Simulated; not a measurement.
Some values are withheld and marked by numbers in brackets.

```
! title: Lattice dynamics of AlGaN2 (P-4m2)
! method: DFT LDA, scalar-relativistic, plane waves, norm-conserving pseudopotentials
! program: unnamed code
! settings of one run: cutoff 1142.88 eV, 8×8×4 k-mesh, fixed occupations
! cost: 3 runs, 6.6 min in all on 4 threads of Arm Neoverse N1, shared host (the runs of this entry)
! notes: The program’s warnings: field response mesh resolution. With the field response the log warns that the k mesh is coarse for the force constants too, so the frequencies may not be converged. Averaged over orientations, the strongest Raman line at 532 nm and 300 K is at 586 cm⁻¹, among the modes without the field; their longitudinal partners can be Raman active too. These are harmonic frequencies at zero temperature: anharmonic shifts, linewidths and thermal expansion are left out.
! space group after relaxation (within 0.01 Å): P-4m2
! volume per atom: 10.6 Å³
! gap on the k-mesh: 3.11 eV
! highest optical mode at the zone centre (no LO-TO term): [2]
! top of the zone-centre spectrum with the field: [1]
! lowest optical zone-centre mode: 260 cm⁻¹
! mean high-frequency dielectric constant: 5.05
! mean static dielectric constant: 9.06
! largest Born charge (third of the trace): 2.57 e
! imaginary modes at Γ (the only wavevector solved): none
CELL_PARAMETERS angstrom
3.11132 0.00000 0.00000
0.00000 3.11132 0.00000
0.00000 0.00000 4.37904
ATOMIC_POSITIONS crystal
Al 0.50000 0.50000 0.50000
Ga 0.00000 0.00000 0.00000
N 0.50000 0.00000 0.73966
N 0.00000 0.50000 0.26034
```

Fill in the bracketed values.

[1] top of the zone-centre spectrum with the field (AlGaN2 (P-4m2)): 833 cm⁻¹. With the macroscopic field of the longitudinal modes the top of the zone-centre spectrum lies at 833 cm⁻¹, against 707 cm⁻¹ without it.
[2] highest optical mode at the zone centre (no LO-TO term) (AlGaN2 (P-4m2)): 707 cm⁻¹. Without the field, the optical modes at Γ span 260 to 707 cm⁻¹.

[Logs are printed without paths, hosts, clocks, repeated set-up lines and the standing remarks that a program may print on its own settings, such as how far it seeks lower states.]

[Hosts, paths, dates, database ids (printed as entryN), source tags and the programs' standing remarks are cut or masked in the printed files.]
